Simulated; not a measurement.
# The substitutional impurity S_F in LiF (Fm-3m) at charge −1

One charge state (−1) of a substitutional impurity in LiF (Fm-3m), run in a cell of 54 host atoms with 1 F taken out and 1 S put in.

Program: an electronic-structure code. Level of theory: plane-wave PAW DFT, PBEsol; relaxation and single points of a defect supercell at fixed charge in a uniform background. Results are calculated unless marked as measured.

## (1) Set-up

The cell holds 54 atoms: 27 Li, 26 F and 1 S. Its edges and angles: a = 8.499 Å, b = 8.499 Å, c = 8.499 Å, α = 60.0°, β = 60.0°, γ = 60.0°. It derives from LiF (space group Fm-3m). Nearest the centre at fractional (0.500, 0.500, 0.500): S28 at 0.00 Å, Li29 at 2.00 Å, Li35 at 2.00 Å, Li51 at 2.00 Å, Li47 at 2.00 Å, Li45 at 2.00 Å, Li33 at 2.00 Å, F12 at 2.83 Å. The cell carries charge −1.

Known beforehand: the electronic dielectric constant, 2.09, and the static one, 9.46, from a response run on this crystal (DFPT, PBEsol) at that run's own cell.

The cell's shortest repeat is 8.5 Å.

## (2) Relaxation, PBEsol

Random displacements of about 0.05 Å break the site symmetry at the start, so that the relaxation can reach a distorted minimum if there is one. Forces are taken at one point at (¼, ¼, ¼). The cell holds 1 electron more than the neutral one, with a uniform background that keeps it neutral on the whole.

qm1.relax/input.yaml

```yaml
crystal:
  lattice:
    - [0.0, 6.00988155, 6.00988155]
    - [6.00988155, 0.0, 6.00988155]
    - [6.00988155, 6.00988155, 0.0]
  atoms:
    - { symbol: Li, position: [0.0, 0.0, 0.0] }
    - { symbol: F, position: [0.16666667, 0.16666667, 0.16666667] }
    - { symbol: Li, position: [0.0, 0.0, 0.33333333] }
    - { symbol: F, position: [0.16666667, 0.16666667, 0.5] }
    - { symbol: Li, position: [0.0, 0.0, 0.66666667] }
    - { symbol: F, position: [0.16666667, 0.16666667, 0.83333333] }
    - { symbol: Li, position: [0.0, 0.33333333, 0.0] }
    - { symbol: F, position: [0.16666667, 0.5, 0.16666667] }
    - { symbol: Li, position: [0.0, 0.33333333, 0.33333333] }
    - { symbol: F, position: [0.16666667, 0.5, 0.5] }
    - { symbol: Li, position: [0.0, 0.33333333, 0.66666667] }
    - { symbol: F, position: [0.16666667, 0.5, 0.83333333] }
    - { symbol: Li, position: [0.0, 0.66666667, 0.0] }
    - { symbol: F, position: [0.16666667, 0.83333333, 0.16666667] }
    - { symbol: Li, position: [0.0, 0.66666667, 0.33333333] }
    - { symbol: F, position: [0.16666667, 0.83333333, 0.5] }
    - { symbol: Li, position: [0.0, 0.66666667, 0.66666667] }
    - { symbol: F, position: [0.16666667, 0.83333333, 0.83333333] }
    - { symbol: Li, position: [0.33333333, 0.0, 0.0] }
    - { symbol: F, position: [0.5, 0.16666667, 0.16666667] }
    - { symbol: Li, position: [0.33333333, 0.0, 0.33333333] }
    - { symbol: F, position: [0.5, 0.16666667, 0.5] }
    - { symbol: Li, position: [0.33333333, 0.0, 0.66666667] }
    - { symbol: F, position: [0.5, 0.16666667, 0.83333333] }
    - { symbol: Li, position: [0.33333333, 0.33333333, 0.0] }
    - { symbol: F, position: [0.5, 0.5, 0.16666667] }
    - { symbol: Li, position: [0.33333333, 0.33333333, 0.33333333] }
    - { symbol: S, position: [0.5, 0.5, 0.5] }
    - { symbol: Li, position: [0.33333333, 0.33333333, 0.66666667] }
    - { symbol: F, position: [0.5, 0.5, 0.83333333] }
    - { symbol: Li, position: [0.33333333, 0.66666667, 0.0] }
    - { symbol: F, position: [0.5, 0.83333333, 0.16666667] }
    - { symbol: Li, position: [0.33333333, 0.66666667, 0.33333333] }
    - { symbol: F, position: [0.5, 0.83333333, 0.5] }
    - { symbol: Li, position: [0.33333333, 0.66666667, 0.66666667] }
    - { symbol: F, position: [0.5, 0.83333333, 0.83333333] }
    - { symbol: Li, position: [0.66666667, 0.0, 0.0] }
    - { symbol: F, position: [0.83333333, 0.16666667, 0.16666667] }
    - { symbol: Li, position: [0.66666667, 0.0, 0.33333333] }
    - { symbol: F, position: [0.83333333, 0.16666667, 0.5] }
    - { symbol: Li, position: [0.66666667, 0.0, 0.66666667] }
    - { symbol: F, position: [0.83333333, 0.16666667, 0.83333333] }
    - { symbol: Li, position: [0.66666667, 0.33333333, 0.0] }
    - { symbol: F, position: [0.83333333, 0.5, 0.16666667] }
    - { symbol: Li, position: [0.66666667, 0.33333333, 0.33333333] }
    - { symbol: F, position: [0.83333333, 0.5, 0.5] }
    - { symbol: Li, position: [0.66666667, 0.33333333, 0.66666667] }
    - { symbol: F, position: [0.83333333, 0.5, 0.83333333] }
    - { symbol: Li, position: [0.66666667, 0.66666667, 0.0] }
    - { symbol: F, position: [0.83333333, 0.83333333, 0.16666667] }
    - { symbol: Li, position: [0.66666667, 0.66666667, 0.33333333] }
    - { symbol: F, position: [0.83333333, 0.83333333, 0.5] }
    - { symbol: Li, position: [0.66666667, 0.66666667, 0.66666667] }
    - { symbol: F, position: [0.83333333, 0.83333333, 0.83333333] }
  host:
    repeats: [3, 3, 3]
    atoms:
      - { symbol: Li, position: [0.0, 0.0, 0.0] }
      - { symbol: F, position: [0.5, 0.5, 0.5] }
total_charge: -1
basis:
  ecutwfc: 420
  xc_grid: 2
hamiltonian:
  xc: pbesol
  pseudopotentials: { kind: paw, paw: { folder: soft_1 }, xc_functional: pbe }
kpoints:
  mp_grid: { grid: [1, 1, 1], shift: [0.25, 0.25, 0.25] }
scf:
  occupations: { method: fixed }
  max_iter: 80
output:
  forces: true
  charged_corrections:
    epsilon: 2.09
    static_epsilon: 9.46
    defect_position: [0.5, 0.5, 0.5]
relax:
  f_tol: 0.02
  max_steps: 80
  random_displacement: { amplitude: 0.05, seed: 8871 }
checkpoint:
  write: "../qm1.relax.run"
  compress: false
  write_wavefunctions: true
  write_every: 100000
```

The run is started by

```bash
dft run input.yaml --threads 4 --pin off --max-ram 7536MiB --backend cpu --events-out ev --progress --plain --runs-dir out
```

Numbers of over 12 decimals in the logs are rounded to 6 here.

Output:

```text
[... repeated set-up lines and file paths are left out, and long positions are rounded to six places ...]
Engine: dft, aarch64-unknown-linux-gnu
Pseudopotentials: kind: paw
Pseudopotential: Li, paw, valence charge 3, recommended cutoff 420 eV (normal), soft_1/Li.paw
Pseudopotential: F, paw, valence charge 7, recommended cutoff 420 eV (normal), soft_1/F.paw
Pseudopotential: S, paw, valence charge 6, recommended cutoff 420 eV (normal), soft_1/S.paw
Functional definition: PBEsol
  exchange = pbesol_x
  correlation = pbesol_c
Crystal: 54 atoms, lattice volume = 434.138 Å³
Basis set: ecut = 420 eV, 8441 PW (Γ), exchange–correlation on 120×120×120 points (8 copies of the dense FFT grid, shifted against one another)
Bands: 189, of which v1, the nominal top of the filled ones, is band 135 counted from 1 (134 counted from 0)
Symmetry: 1 space group operations
k-points: 1
Non-local potential: Li, projectors of the file, l = 0: 3, l = 1: 2, l = 2: 1
Non-local potential: F, projectors of the file, l = 0: 2, l = 1: 2, l = 2: 1
Non-local potential: S, projectors of the file, l = 0: 2, l = 1: 2, l = 2: 1
PAW form: soft (Blöchl's): semilocal exchange-correlation on the pseudo side does not see the compensation charge
PAW frozen core: F, regenerated for the run's functional, and the local potential with it (the file was generated under x = pbe(κ = 0.804, μ = 0.219515), c = pbe(β = 0.066725))
PAW frozen core: S, regenerated for the run's functional, and the local potential with it (the file was generated under x = pbe(κ = 0.804, μ = 0.219515), c = pbe(β = 0.066725))
PAW one-centre angular grid: Li, 110 points (default); XC on 64 Gauss nodes
PAW one-centre angular grid: F, 110 points (default); XC on 64 Gauss nodes
PAW one-centre angular grid: S, 110 points (default); XC on 64 Gauss nodes
Initial density: superposition of atomic densities (chi_scale 0.1, normalization cell, long waves kept (reshape's long-wave potential 0.30 eV rms))
Initial wavefunctions: pseudopotential atomic-orbital guess
Functional: x = pbesol(κ = 0.804, μ = 0.123457), c = pbesol(β = 0.046)
SCF iter   1: F=—  HF=-27258.771628 eV  |F-HF|=—  |Δ(HF+E_count)|=         —  Δρ=8.24e-2  dr2=3.47e1  ethr=3.10e-3  ⟨swp⟩=6.0  Hψ=650  notcnv=0  defer=51
preconditioner: auto → Resta (q_TF=auto, 2.521 Å⁻¹)  ε∞=2.9  [insulator: Δε(μ)=6.999 eV  Ē_g=18.992 eV  n_scr=112 (ndim 8)  ℏωp=26.2 eV  f_vac=0.000  ε∞_Penn≈2.9]
SCF iter   2: F=—  HF=-27251.542267 eV  |F-HF|=—  |Δ(HF+E_count)|=    7.23e0  Δρ=3.82e-2  dr2=7.32e0  ethr=3.10e-3  ⟨swp⟩=3.0  Hψ=290  notcnv=0  defer=52
SCF iter   3: F=—  HF=-27250.378985 eV  |F-HF|=—  |Δ(HF+E_count)|=    1.16e0  Δρ=1.61e-2  dr2=1.40e0  ethr=2.71e-3  ⟨swp⟩=3.0  Hψ=291  notcnv=0  defer=49
SCF iter   4: F=—  HF=-27250.035930 eV  |F-HF|=—  |Δ(HF+E_count)|=   3.43e-1  Δρ=4.22e-3  dr2=8.35e-2  ethr=5.18e-4  ⟨swp⟩=3.0  Hψ=313  notcnv=0  defer=52
SCF iter   5: F=—  HF=-27250.029945 eV  |F-HF|=—  |Δ(HF+E_count)|=   5.99e-3  Δρ=1.11e-3  dr2=3.34e-3  ethr=3.09e-5  ⟨swp⟩=3.0  Hψ=314  notcnv=0  defer=52
SCF iter   6: F=—  HF=-27250.030530 eV  |F-HF|=—  |Δ(HF+E_count)|=   5.85e-4  Δρ=7.84e-4  dr2=1.56e-3  ethr=1.24e-6  ⟨swp⟩=2.0  Hψ=253  notcnv=0  defer=52
SCF iter   7: F=—  HF=-27250.030140 eV  |F-HF|=—  |Δ(HF+E_count)|=   3.90e-4  Δρ=1.15e-4  dr2=4.72e-5  ethr=5.79e-7  ⟨swp⟩=2.0  Hψ=251  notcnv=0  defer=52
SCF iter   8: F=-27250.030141 eV  HF=-27250.030141 eV  |F-HF|=2.01e-7  |Δ(HF+E_count)|=   1.43e-6  Δρ=3.03e-5  dr2=3.34e-6  ethr=3.70e-9  ⟨swp⟩=4.0  Hψ=545  notcnv=0
SCF 1 converged in 8 iterations: F = -27250.030141 eV  dr2 = 3.34e-6
  greatest PAW one-centre occupation: 1.000 electrons in one spin orbital (limit 2), on the Li atom at site 32 (counted from 0), in its partial waves of l = 0
relax step   1: F+E_penalty+E_count = -27250.03014128 eV  Δ(F+E_penalty+E_count) = +0.000e0 eV  max|allowed force component| = 1.747e0 eV/Å  Δτ_max = 0.0000 Å  (8 SCF iters, dr2 threshold 1.00e-5 eV, accepted)
[... the SCF cycles and remarks between the steps are left out from here to the last step ...]
relax step   2: F+E_penalty+E_count = -27250.99506493 eV  Δ(F+E_penalty+E_count) = -9.649e-1 eV  max|allowed force component| = 1.115e0 eV/Å  Δτ_max = 0.0887 Å  (5 SCF iters, dr2 threshold 1.00e-4 eV, accepted)
relax step   3: F+E_penalty+E_count = -27251.55698064 eV  Δ(F+E_penalty+E_count) = -5.619e-1 eV  max|allowed force component| = 5.927e-2 eV/Å  Δτ_max = 0.1185 Å  (6 SCF iters, dr2 threshold 7.76e-5 eV, accepted)
SCF iter   1: F=—  HF=-27251.559734 eV  |F-HF|=—  |Δ(HF+E_count)|=         —  Δρ=1.96e-3  dr2=7.79e-3  ethr=4.49e-5  ⟨swp⟩=5.0  Hψ=347  notcnv=0  defer=52
SCF iter   2: F=—  HF=-27251.561939 eV  |F-HF|=—  |Δ(HF+E_count)|=   2.21e-3  Δρ=1.05e-3  dr2=2.47e-3  ethr=2.89e-6  ⟨swp⟩=1.0  Hψ=197  notcnv=0  defer=52
SCF iter   3: F=—  HF=-27251.562818 eV  |F-HF|=—  |Δ(HF+E_count)|=   8.79e-4  Δρ=1.12e-4  dr2=3.09e-5  ethr=9.16e-7  ⟨swp⟩=2.0  Hψ=259  notcnv=0  defer=52
SCF iter   4: F=—  HF=-27251.563170 eV  |F-HF|=—  |Δ(HF+E_count)|=   3.52e-4  Δρ=6.11e-5  dr2=8.98e-6  ethr=1.14e-8  ⟨swp⟩=2.0  Hψ=250  notcnv=0  defer=46
SCF iter   5: F=—  HF=-27251.563171 eV  |F-HF|=—  |Δ(HF+E_count)|=   1.16e-6  Δρ=2.15e-5  dr2=1.24e-6  ethr=3.33e-9  ⟨swp⟩=2.0  Hψ=209  notcnv=0  defer=46
SCF iter   6: F=—  HF=-27251.563172 eV  |F-HF|=—  |Δ(HF+E_count)|=   3.57e-7  Δρ=7.32e-6  dr2=1.36e-7  ethr=4.58e-10  ⟨swp⟩=2.0  Hψ=225  notcnv=0  defer=46
SCF iter   7: F=-27251.563172 eV  HF=-27251.563172 eV  |F-HF|=3.08e-9  |Δ(HF+E_count)|=   1.35e-8  Δρ=1.64e-6  dr2=6.35e-9  ethr=3.70e-11  ⟨swp⟩=4.0  Hψ=528  notcnv=0
SCF 4 converged in 7 iterations: F = -27251.563172 eV  dr2 = 6.35e-9
relax step   4: F+E_penalty+E_count = -27251.56317175 eV  Δ(F+E_penalty+E_count) = -6.191e-3 eV  max|allowed force component| = 4.886e-3 eV/Å  Δτ_max = 0.0259 Å  (7 SCF iters, accepted)
NSCF: frozen V_eff on 1 k-points
the band table was solved once a step of the walk had ended and its energy, with any forces and stress, was formed, with the checks that follow a solve (938 applications of the Hamiltonian). They found nothing against the state; [...]
SCF converged after 7 iterations
Free energy (F): -27251.563172 eV
Harris-Foulkes:  -27251.563172 eV  (|F-HF|=3.08e-9)
Internal energy: -27251.563172 eV  (E = F + TS)
E sigma→0 (E₀):  -27251.563172 eV
Fermi energy:    5.158235 eV
--- Per-component energies (eV) ---
  E_band       = -3040.989481
  E_kinetic    = 5761.974164
  E_local      = -17142.817912  (includes V_loc(G=0)·N_el)
  E_nonlocal   = 1793.733932
  E_hartree    = 5949.021281
  E_xc         = -2343.830751
  E_vxc        = -2997.274112  (∫ρ·V_xc dr)
  E_paw        = -6362.499897  (= ΣΔE_a)
  E_vpaw       = -2354.679298  (= ΣTr[D̂ρ^β])
  E_aug_tail   = 0.025306  (compensation charges beyond the density's cutoff)
  E_ewald      = -14908.334754
  E_core_change = 1.165459  (= ΣΔE_core)
  E_smearing   = -0.000000  (= −TS)
  E_closure    = 0.000000  (closes the sum)
  E_deformation_potential = -16.108096  (in the stress; not in F)
  Σ components = -27251.563172   (vs F -27251.563172, Δ=0.00e0)
--- Forces (eV/Å), atoms counted from 1 ---
  atom   1  Li     0.00094915    -0.00009636     0.00012050
  atom   2  F     -0.00000479    -0.00012255    -0.00023651
  [... 7 atoms left out ...]
  atom  10  F     -0.00080986     0.00242954     0.00284116
  [... 13 atoms left out ...]
  atom  24  F      0.00056163    -0.00279918     0.00488639
  [... 3 atoms left out ...]
  atom  28  S      0.00049652     0.00032691     0.00017047
  atom  29  Li     0.00382886     0.00041109    -0.00375415
  [... 2 atoms left out ...]
  atom  32  F     -0.00037012     0.00421763    -0.00318313
  atom  33  Li    -0.00003016    -0.00387114    -0.00115822
  [... 1 atom left out ...]
  atom  35  Li     0.00432230    -0.00224344    -0.00128273
  [... 9 atoms left out ...]
  atom  45  Li    -0.00353064     0.00241077     0.00163772
  [... 1 atom left out ...]
  atom  47  Li    -0.00121508     0.00333451    -0.00306369
  [... 3 atoms left out ...]
  atom  51  Li    -0.00339858    -0.00106589     0.00423910
  [... 3 atoms left out ...]
  max |Σ_I F_I| component: 1.94e-5 eV/Å
--- Charged-cell corrections in eV (Makov–Payne, q = -1.000 e, ε = 9.460) ---
  F (periodic)     = -27251.563172  (uncorrected; the corrections below are reported, never added to it)
  E_corr1          = +0.290309  (monopole, q²α_M/2εL)
  F Makov-Payne    = -27251.272862  (F + E_corr1; no measured alignment; for a localised charge, not one spread in a band: unchecked)
  no potential alignment in this run, which stands beside a crystal: run the host's input off dft write-host-input, and read the two finished runs by dft place-levels (neither reads a slab, a wire or a sheet, whose cell leaves a vacuum)
--- Band table (eV) ---
  k-point 0: bands = ["-39.1677", "-39.0604", "-39.0491", "-39.0344", [... 181 left out ...] "18.7015", "18.7069", "18.7081", "18.7754"]
--- Relaxed structure (4 steps of the walk, 4 accepted, 0 SCFs on fresh bases) ---
  F+E_penalty+E_count = -27251.56317175 eV   max|allowed force component| = 4.886e-3 eV/Å
  atoms:
    - { symbol: Li, position: [-0.000601, 0.000621, -0.000218] }
    - { symbol: F, position: [0.165512, 0.166891, 0.165938] }
    [... 7 atoms left out ...]
    - { symbol: F, position: [0.152055, 0.500653, 0.499847] }
    [... 13 atoms left out ...]
    - { symbol: F, position: [0.499316, 0.153331, 0.847058] }
    [... 3 atoms left out ...]
    - { symbol: S, position: [0.499379, 0.500610, 0.499804] }
    - { symbol: Li, position: [0.321129, 0.321757, 0.678421] }
    [... 2 atoms left out ...]
    - { symbol: F, position: [0.499285, 0.848007, 0.152555] }
    - { symbol: Li, position: [0.320887, 0.679855, 0.321167] }
    [... 1 atom left out ...]
    - { symbol: Li, position: [0.320748, 0.678995, 0.678557] }
    [... 9 atoms left out ...]
    - { symbol: Li, position: [0.678083, 0.322372, 0.320923] }
    [... 1 atom left out ...]
    - { symbol: Li, position: [0.678216, 0.322036, 0.678110] }
    [... 3 atoms left out ...]
    - { symbol: Li, position: [0.677666, 0.679475, 0.321241] }
    [... 3 atoms left out ...]
```

Run time: 17 s. Hardware: 4 threads of Arm Neoverse V1, shared host; peak memory 0.78 GiB.

The steps of the relaxation:

| step | energy less that of the first step (eV) | largest force component (eV/Å) |
| --- | --- | --- |
| 1 | 0.0000 | 1.7470 |
| 2 | -0.9649 | 1.1145 |
| 3 | -1.5268 | 0.0593 |
| 4 | -1.5330 | 0.0049 |

The atoms that moved most (Å, from the sites as typed, ahead of the random displacement, the mean shift of all atoms taken out):

| atom | dx | dy | dz | length |
| --- | --- | --- | --- | --- |
| Li29 | -0.002 | 0.002 | -0.143 | 0.143 |
| Li45 | -0.143 | -0.001 | 0.002 | 0.143 |
| Li47 | -0.002 | 0.143 | 0.001 | 0.143 |
| Li33 | 0.003 | -0.143 | 0.004 | 0.143 |
| Li35 | 0.143 | 0.001 | -0.002 | 0.143 |
| Li51 | 0.001 | -0.002 | 0.143 | 0.143 |
| F10 | 0.000 | -0.084 | -0.084 | 0.119 |
| F22 | -0.084 | 0.000 | -0.084 | 0.119 |

The largest force component ends at 0.0049 eV/Å, within the tolerance of 0.02 eV/Å. The energy fell by 1.53 eV, counted from the randomly displaced start.

Neighbours of S28 at the end:

| atom | distance (Å) |
| --- | --- |
| Li29 | 2.146 |
| Li45 | 2.146 |
| Li33 | 2.146 |
| Li35 | 2.146 |
| Li47 | 2.146 |
| Li51 | 2.146 |
| F22 | 2.951 |
| F40 | 2.951 |
| F26 | 2.951 |
| F24 | 2.952 |
| F12 | 2.952 |
| F10 | 2.952 |
| F44 | 2.952 |
| F34 | 2.952 |
| F30 | 2.952 |
| F16 | 2.952 |

(Part 1 of 2 ends here.)

[Logs are printed without paths, hosts, clocks, repeated set-up lines and the standing remarks that a program may print on its own settings, such as how far it seeks lower states.]

[Hosts, paths, dates, database ids (printed as entryN), source tags and the programs' standing remarks are cut or masked in the printed files.]

[A defect's name tells the site on which it was built; relaxed atoms can leave that site.]

[For some hosts the program warned that the k-mesh of the response run may be too coarse for force constants and the static dielectric constant; such warnings are not shown here.]
